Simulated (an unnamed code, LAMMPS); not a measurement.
# Liquid aqueous KCl at 333 K (200 atoms): from LDA to hybrid functionals

Wanted: a ladder of functionals for liquid aqueous KCl at 333 K (200 atoms) at one geometry.

Calculated with the unnamed code; Kohn-Sham DFT, PBE, PAW (set soft_2), plane waves.

Most raw output is cut from this account.

## 1. Set-up

The cell holds 200 atoms: 62 O, 124 H, 7 K and 7 Cl. Its edges and angles: a = 13.146 Å, b = 13.146 Å, c = 13.146 Å, α = 90.0°, β = 90.0°, γ = 90.0°. 62 H2O, 7 K+, 7 Cl- placed at random, at 1.2 g/cm³; overlaps pushed apart, then 10 ps at 433 K with Joung-Cheatham ions (J. Phys. Chem. B 112, 9020 (2008)); SPC/E water (Berendsen, Grigera and Straatsma, J. Phys. Chem. 91, 6269 (1987)). Snapshot after 20 ps at 333 K and fixed volume. The starting density is a measured one.

What the set-up can't give: The network of contacts between molecules at the start is that of the classical potential that made the cell, and needn't be the one that DFT or experiment would give. The functional has no dispersion term, which matters for the binding between molecules or layers. Only the Γ point is sampled, in a cell whose shortest periodic width is 13 Å.

## 2. Making the structure

A classical potential supplies the starting structure, since it reaches far longer times than DFT.

This step: classical MD, Joung-Cheatham ions (J. Phys. Chem. B 112, 9020 (2008)); SPC/E water (Berendsen, Grigera and Straatsma, J. Phys. Chem. 91, 6269 (1987)) (LAMMPS 22 Jul 2025 - Update 4).

in.lmp reads:

```
# liquid aqueous KCl
units real
atom_style full
boundary p p p
bond_style harmonic
angle_style harmonic
dihedral_style opls
improper_style harmonic
special_bonds lj 0 0 0.5 coul 0 0 0.75
read_data data.lmp
neigh_modify delay 0 every 1 check yes one 4000
comm_modify cutoff 12.0
timestep 0.5
thermo_style custom step time temp pe press density
thermo_modify norm yes
# push overlapping molecules apart
pair_style soft 2.6
pair_coeff * * 0.0
variable a equal ramp(1,60)
fix ad all adapt 1 pair soft a * * v_a
velocity all create 433 85438 mom yes dist gaussian
fix lim all nve/limit 0.03
fix lan all langevin 433 433 50 85439 zero yes
thermo 1000
run 3000 post no
unfix ad
pair_style lj/cut/coul/long 9.0
pair_modify mix arithmetic tail yes
pair_coeff 1 1 0.1553 3.1660   # O
pair_coeff 2 2 0.0000 1.0000   # H
pair_coeff 3 3 0.4297 2.8384   # K
pair_coeff 4 4 0.0128 4.8305   # Cl
kspace_style pppm 1.0e-4
thermo 100
# [... 17 lines left out ...]
compute msd all msd com yes
thermo 5000
fix md all nvt temp 333 333 100
run 20000 post no
print "== T333: mean square displacement over the hold $(c_msd[4]:%.2f) A^2"
unfix md
uncompute msd
write_dump all custom T333.dump id type xs ys zs modify sort id
```

The run is started by

```bash
$ lmp -in in.lmp -log none -nocite
```

The input also reads data.lmp (atoms, bonds and types; not printed here).

## 3. Plane-wave single point

This run is the reference for what follows, at a cutoff of 420 eV.

input.yaml reads:

```yaml
crystal:
  lattice:
    - [13.14612, 0.0, 0.0]
    - [0.0, 13.14612, 0.0]
    - [0.0, 0.0, 13.14612]
  atoms:
    - { symbol: O, position: [0.75984, 0.75901, 0.1738] }
    - { symbol: H, position: [0.83434, 0.77418, 0.17162] }
    - { symbol: H, position: [0.72215, 0.81116, 0.13323] }
    - { symbol: O, position: [0.53272, 0.62272, 0.09984] }
    - { symbol: H, position: [0.57762, 0.5617, 0.10661] }
    - { symbol: H, position: [0.57451, 0.68588, 0.10699] }
    - { symbol: O, position: [0.36264, 0.45045, 0.76638] }
    - { symbol: H, position: [0.38374, 0.44901, 0.69332] }
    - { symbol: H, position: [0.41646, 0.41764, 0.80897] }
    - { symbol: O, position: [0.5676, 0.60583, 0.52148] }
    - { symbol: H, position: [0.52944, 0.54594, 0.54876] }
    - { symbol: H, position: [0.54442, 0.66898, 0.55697] }
    - { symbol: O, position: [0.60847, 0.06268, 0.12982] }
    - { symbol: H, position: [0.53524, 0.04211, 0.12936] }
    - { symbol: H, position: [0.6508, 0.00639, 0.10108] }
    - { symbol: O, position: [0.8081, 0.71204, 0.70509] }
    - { symbol: H, position: [0.8253, 0.69983, 0.77817] }
    - { symbol: H, position: [0.79268, 0.64569, 0.67124] }
    - { symbol: O, position: [0.72245, 0.51364, 0.87961] }
    - { symbol: H, position: [0.76069, 0.57336, 0.90715] }
    - { symbol: H, position: [0.73967, 0.45162, 0.92014] }
    - { symbol: O, position: [0.31302, 0.20122, 0.11989] }
    - { symbol: H, position: [0.36569, 0.15163, 0.09638] }
    - { symbol: H, position: [0.26382, 0.21462, 0.06344] }
    - { symbol: O, position: [0.10955, 0.50593, 0.16113] }
    - { symbol: H, position: [0.08101, 0.54473, 0.10225] }
    - { symbol: H, position: [0.09178, 0.43231, 0.15398] }
    - { symbol: O, position: [0.58652, 0.15206, 0.31447] }
    - { symbol: H, position: [0.52347, 0.19447, 0.31786] }
    - { symbol: H, position: [0.59282, 0.12149, 0.2451] }
    - { symbol: O, position: [0.88974, 0.52008, 0.4061] }
    - { symbol: H, position: [0.83866, 0.54552, 0.3558] }
    [... 162 atom lines left out ...]
    - { symbol: Cl, position: [0.38989, 0.95712, 0.11729] }
    - { symbol: Cl, position: [0.92898, 0.01162, 0.22683] }
    - { symbol: Cl, position: [0.94629, 0.07185, 0.62141] }
    - { symbol: Cl, position: [0.33079, 0.1025, 0.61974] }
    - { symbol: Cl, position: [0.33864, 0.72006, 0.61718] }
    - { symbol: Cl, position: [0.66188, 0.44314, 0.14338] }
kpoints:
  mp_grid: { grid: [1, 1, 1] }
hamiltonian:
  xc: pbe
scf:
  occupations: { method: fixed }
output:
  forces: true
  stress: true
  populations: true
  dos:
    method: { smearing: { sigma: 0.08 } }
    de: 0.1
    projected: { site_lists: { Cl: [Cl], H: [H], K: [K], O: [O] } }
  eigenvalues: true
  write_density: true
  write_potential: true
  volumetric_format: npy
```

The run is started by

```bash
$ dft run input.yaml --threads 6 --pin off --max-ram 102400MiB --backend cuda --events-out ev --progress --plain --runs-dir out
```

The job ended after 4.5 s (1 × NVIDIA H100 80GB HBM3 with 6 threads of AMD EPYC 7R13 (Zen 3), shared host; peak memory 1.3 GiB; 8.6 s of CPU time).

That memory is the host's; the program planned up to 5.6 GiB on the GPU.

The program notes that the exchange-correlation potential is rough where the density is thin.

The run gave:

```
free energy                                      : -55519.6236 eV
free energy per atom                             : -277.5981 eV/atom
SCF cycles                                       : 9
pressure                                         : -1.683 GPa
r.m.s. force component                           : 0.5253 eV/Å
longest force                                    : 1.621 eV/Å
Fermi energy                                     : -1.519 eV
gap (highest filled to lowest empty level) : 3.996 eV
spilling of the projection                       : 0.009585
```

The r.m.s. force component of 0.53 eV/Å and the pressure of -1.7 GPa set the scale for the differences below.

## 4. Functional HSE06

HSE06 mixes in a quarter of exact exchange at short range, which counters self-interaction, at a higher cost.

This step: Kohn-Sham DFT, HSE06, PAW (set soft_2), plane waves (unnamed code).

Changes to input.yaml since step 3:

```diff
@@ -10,3 +10,3 @@
 hamiltonian:
-  xc: pbe
+  xc: hse06
 scf:
@@ -22,4 +22 @@
   eigenvalues: true
-  write_density: true
-  write_potential: true
-  volumetric_format: npy
```

Elapsed: 68 s, on 1 × NVIDIA H100 80GB HBM3 with 6 threads; peak memory 6.1 GiB; 5 min of CPU time.

That memory is the host's; the program planned up to 6.9 GiB on the GPU.

The program notes that the exchange threshold is loose for the stress and the SCF threshold is loose for the stress.

Forces differ from the reference by 346 meV/Å r.m.s., 66 % of their size; the pressure by -1.9 GPa and the gap by +1.5 eV. It took 68 s and 15 cycles; the reference's time can't be set against it, since the two runs asked for unlike analyses.

Numbers from this run:

- free energy: -55520.6051 eV
- free energy per atom: -277.6030 eV/atom
- SCF cycles: 15
- pressure: -3.601 GPa
- r.m.s. force component: 0.8053 eV/Å
- longest force: 2.223 eV/Å
- Fermi energy: -2.651 eV
- gap (highest filled to lowest empty level): 5.537 eV
- spilling of the projection: 0.009518

Length of the force by element and coordination:

```
element  coordination  atoms  mean length of the force (eV/Å)  spread  least   most
     Cl           all      7                            0.313  0.0757  0.238  0.435
     Cl             0      2                            0.417  0.0182  0.399  0.435
     Cl             1      3                            0.287  0.0486  0.249  0.355
     Cl             2      1                            0.238       0  0.238  0.238
     Cl             3      1                            0.258       0  0.258  0.258
      H           all    124                             1.51   0.331  0.582   2.22
      K           all      7                            0.347   0.110  0.211  0.501
      K             5      4                            0.300  0.0714  0.211  0.404
      K             6      3                            0.410   0.120  0.240  0.501
      O           all     62                             1.17   0.271  0.655   1.83
      O             2     35                             1.20   0.262  0.655   1.67
      O             3     24                             1.13   0.286  0.694   1.83
      O             4      3                             1.17   0.206  0.880   1.34
```

Löwdin charges by element and coordination (they lack the spilled electrons, 0.029 e an atom on average):

```
element  coordination  atoms  mean charge (e)  spread   least    most
     Cl           all      7           -0.608  0.0437  -0.669  -0.539
     Cl             0      2           -0.549  0.0102  -0.559  -0.539
     Cl             1      3           -0.613  0.0152  -0.633  -0.596
     Cl             2      1           -0.649       0  -0.649  -0.649
     Cl             3      1           -0.669       0  -0.669  -0.669
      H           all    124            0.394  0.0147   0.359   0.432
      K           all      7            0.844  0.0063   0.835   0.853
      K             5      4            0.845  0.0055   0.839   0.853
      K             6      3            0.843  0.0071   0.835   0.852
      O           all     62           -0.720  0.0291  -0.783  -0.650
      O             2     35           -0.709  0.0267  -0.752  -0.650
      O             3     24           -0.735  0.0247  -0.783  -0.684
      O             4      3           -0.741  0.0234  -0.773  -0.717
```

Density of states as counts of states in windows of 1 eV (from the Fermi level), total and the larger projections:

```
from (eV)  to (eV)  total   O p   H s  Cl p
      -10       -9    0.0   0.0   0.0   0.0
       -9       -8    9.4   6.4   2.7   0.0
       -8       -7   58.7  40.1  17.0   0.4
       -7       -6   55.6  38.6  15.8   0.2
       -6       -5    0.4   0.3   0.1   0.0
       -5       -4   26.9  20.9   2.6   0.4
       -4       -3   60.0  48.7   4.3   0.9
       -3       -2   45.8  40.1   1.6   0.6
       -2       -1   84.6  78.8   0.4   4.1
       -1        0   69.8  37.5   0.4  31.0
        0        1    2.7   0.5   0.0   2.1
        1        5    0.0   0.0   0.0   0.0
```

The curve was stored every 0.10 eV, coarse against its broadening of 0.08 eV, so these counts are rough.

With fixed occupations the program's Fermi level is the highest filled level; weight inside the gap is the broadening of levels at its edges.

Between -26 and -10 eV lie 180 more states.

The levels nearest the highest filled one (over half full), pooled over k-points and spins:

```
level less the highest filled one (eV)  occupation
                                -0.281           2
                                -0.257           2
                                -0.202           2
                                -0.164           2
                               -0.0173           2
                                     0           2
                                  5.54           0
                                  6.54           0
                                  6.64           0
                                  6.74           0
                                  6.84           0
                                  6.99           0
```

## 5. Functional r2SCAN (500 eV)

The meta-GGA r2SCAN uses the kinetic energy density as well as the density and its gradient. Besides, the cutoff goes from 420 to 500 eV.

This step: Kohn-Sham DFT, r2SCAN, PAW (set soft_2), plane waves (unnamed code).

Changes to input.yaml since step 4:

```diff
@@ -10,3 +10,3 @@
 hamiltonian:
-  xc: hse06
+  xc: r2scan
 scf:
```

The job ended after 6.1 s (1 × NVIDIA H100 80GB HBM3 with 6 threads; peak memory 1.6 GiB).

That memory is the host's; the program planned up to 6.7 GiB on the GPU.

Forces differ from the reference by 255 meV/Å r.m.s., 49 % of their size; the pressure by -2.0 GPa and the gap by +0.60 eV.

## 6. Functional LDA

LDA has no gradient correction and tends to overbind.

This step: Kohn-Sham DFT, LDA, PAW (set soft_2), plane waves (unnamed code).

Changes to input.yaml since step 5:

```diff
@@ -10,3 +10,3 @@
 hamiltonian:
-  xc: r2scan
+  xc: lda
 scf:
```

It took 4.1 s on 1 × NVIDIA H100 80GB HBM3 with 6 threads; peak memory 1.3 GiB; 7.2 s of CPU time.

That memory is the host's; the program planned up to 5.6 GiB on the GPU.

Forces differ from the reference by 165 meV/Å r.m.s., 31 % of their size; the pressure by -1.9 GPa and the gap by -0.29 eV.

## 7. Functional PBE0

PBE0 mixes in a quarter of exact exchange at all ranges.

This step: Kohn-Sham DFT, PBE0, PAW (set soft_2), plane waves (unnamed code).

Changes to input.yaml since step 6:

```diff
@@ -10,3 +10,3 @@
 hamiltonian:
-  xc: lda
+  xc: pbe0
 scf:
```

The job ended after 75 s (1 × NVIDIA H100 80GB HBM3 with 6 threads; peak memory 6.1 GiB; 5.6 min of CPU time).

That memory is the host's; the program planned up to 6.9 GiB on the GPU.

Forces differ from the reference by 347 meV/Å r.m.s., 66 % of their size; the pressure by -1.9 GPa and the gap by +2.3 eV. It took 75 s and 16 cycles; the reference's time can't be set against it, since the two runs asked for unlike analyses.

## 8. Functional PBEsol

PBEsol restores the gradient expansion of exchange for slowly varying densities and usually gives shorter bonds in solids than PBE.

This step: Kohn-Sham DFT, PBEsol, PAW (set soft_2), plane waves (unnamed code).

Changes to input.yaml since step 7:

```diff
@@ -10,3 +10,3 @@
 hamiltonian:
-  xc: pbe0
+  xc: pbesol
 scf:
```

Elapsed: 4.2 s, on 1 × NVIDIA H100 80GB HBM3 with 6 threads; peak memory 1.3 GiB; 7 s of CPU time.

That memory is the host's; the program planned up to 5.6 GiB on the GPU.

Forces differ from the reference by 96 meV/Å r.m.s., 18 % of their size; the pressure by -0.67 GPa and the gap by -0.039 eV.

## 9. Functional B3LYP

B3LYP mixes in a fifth of exact exchange at all ranges, with LYP correlation.

This step: Kohn-Sham DFT, B3LYP, PAW (set soft_2), plane waves (unnamed code).

Changes to input.yaml since step 8:

```diff
@@ -10,3 +10,3 @@
 hamiltonian:
-  xc: pbesol
+  xc: b3lyp
 scf:
```

Run time: 82 s. Hardware: 1 × NVIDIA H100 80GB HBM3 with 6 threads; peak memory 6.1 GiB.

That memory is the host's; the program planned up to 6.9 GiB on the GPU.

Forces differ from the reference by 313 meV/Å r.m.s., 60 % of their size; the pressure by -1.2 GPa and the gap by +1.7 eV. It took 82 s and 38 cycles; the reference's time can't be set against it, since the two runs asked for unlike analyses.

## 10. A run with a doubtful setting

The input is spoilt on purpose; the run shows how that looks.

This step: Kohn-Sham DFT, PBE, PAW (set soft_2), plane waves (unnamed code).

input.yaml reads:

```yaml
crystal:
  lattice:
    - [13.14612, 0.0, 0.0]
    - [0.0, 13.14612, 0.0]
    - [0.0, 0.0, 13.14612]
  atoms:
    - { symbol: O, position: [0.75984, 0.75901, 0.1738], spin: 2.0 }
    - { symbol: H, position: [0.83434, 0.77418, 0.17162] }
    - { symbol: H, position: [0.72215, 0.81116, 0.13323] }
    - { symbol: O, position: [0.53272, 0.62272, 0.09984] }
    - { symbol: H, position: [0.57762, 0.5617, 0.10661] }
    - { symbol: H, position: [0.57451, 0.68588, 0.10699] }
    - { symbol: O, position: [0.36264, 0.45045, 0.76638] }
    - { symbol: H, position: [0.38374, 0.44901, 0.69332] }
    - { symbol: H, position: [0.41646, 0.41764, 0.80897] }
    - { symbol: O, position: [0.5676, 0.60583, 0.52148] }
    - { symbol: H, position: [0.52944, 0.54594, 0.54876] }
    - { symbol: H, position: [0.54442, 0.66898, 0.55697] }
    - { symbol: O, position: [0.60847, 0.06268, 0.12982] }
    - { symbol: H, position: [0.53524, 0.04211, 0.12936] }
    - { symbol: H, position: [0.6508, 0.00639, 0.10108] }
    - { symbol: O, position: [0.8081, 0.71204, 0.70509] }
    - { symbol: H, position: [0.8253, 0.69983, 0.77817] }
    - { symbol: H, position: [0.79268, 0.64569, 0.67124] }
    - { symbol: O, position: [0.72245, 0.51364, 0.87961] }
    - { symbol: H, position: [0.76069, 0.57336, 0.90715] }
    - { symbol: H, position: [0.73967, 0.45162, 0.92014] }
    - { symbol: O, position: [0.31302, 0.20122, 0.11989] }
    - { symbol: H, position: [0.36569, 0.15163, 0.09638] }
    - { symbol: H, position: [0.26382, 0.21462, 0.06344] }
    - { symbol: O, position: [0.10955, 0.50593, 0.16113] }
    - { symbol: H, position: [0.08101, 0.54473, 0.10225] }
    - { symbol: H, position: [0.09178, 0.43231, 0.15398] }
    - { symbol: O, position: [0.58652, 0.15206, 0.31447] }
    - { symbol: H, position: [0.52347, 0.19447, 0.31786] }
    - { symbol: H, position: [0.59282, 0.12149, 0.2451] }
    - { symbol: O, position: [0.88974, 0.52008, 0.4061] }
    - { symbol: H, position: [0.83866, 0.54552, 0.3558] }
    [... 162 atom lines left out ...]
    - { symbol: Cl, position: [0.38989, 0.95712, 0.11729] }
    - { symbol: Cl, position: [0.92898, 0.01162, 0.22683] }
    - { symbol: Cl, position: [0.94629, 0.07185, 0.62141] }
    - { symbol: Cl, position: [0.33079, 0.1025, 0.61974] }
    - { symbol: Cl, position: [0.33864, 0.72006, 0.61718] }
    - { symbol: Cl, position: [0.66188, 0.44314, 0.14338] }
kpoints:
  mp_grid: { grid: [1, 1, 1] }
hamiltonian:
  xc: pbe
scf:
  occupations: { method: fixed }
  max_iter: 100
output:
  forces: true
```

Wall time 0.05 s (6 threads); peak memory 0.045 GiB.

The run ended with an error.

The program's message: “Error: inconsistent input (magnetization.spin_polarized): false but per-atom `spin:`, `per_species`, `initial_magnetization`, `magnetic_field`, or `spin_locking` is set”

The fault in the input: a moment without spin polarisation (crystal.atoms[0].spin = 2.0 and starting moments = "other"). The fix is to switch spin polarisation on, or take the moment out.

## 11. Cost against change

Each row is set against the plane-wave reference (Kohn-Sham DFT, PBE, PAW (set soft_2), plane waves; r.m.s. force component 0.525 eV/Å). Times are for 1 × NVIDIA H100 80GB HBM3 with 6 threads of AMD EPYC 7R13 (Zen 3), shared host. The reference's time includes grids, which some other runs skip.

```
                       run  Δ force, r.m.s. (meV/Å)  share of r.m.s. force (%)  Δ pressure (GPa)  Δ gap (eV)  cycles   time  host memory (GiB)  planned on the GPU (GiB)
                 reference                        -                          -                 -           -       9  4.5 s                1.3                       5.6
          functional HSE06                      346                       65.8             -1.92        1.54      15   68 s                6.1                       6.9
functional r2SCAN (500 eV)                      255                       48.5             -2.02       0.599       9  6.1 s                1.6                       6.7
            functional LDA                      165                       31.4             -1.86      -0.293      10  4.1 s                1.3                       5.6
           functional PBE0                      347                       66.1             -1.94        2.31      16   75 s                6.1                       6.9
         functional PBEsol                     95.7                       18.2            -0.670     -0.0391      10  4.2 s                1.3                       5.6
          functional B3LYP                      313                       59.6             -1.23        1.74      38   82 s                6.1                       6.9
```

(Continued in part 2 of 2.)

[Logs are printed without paths, hosts, clocks, repeated set-up lines and the standing remarks that a program may print on its own settings, such as how far it seeks lower states.]

[Hosts, paths, dates, database ids (printed as entryN), source tags and the programs' standing remarks are cut or masked in the printed files.]
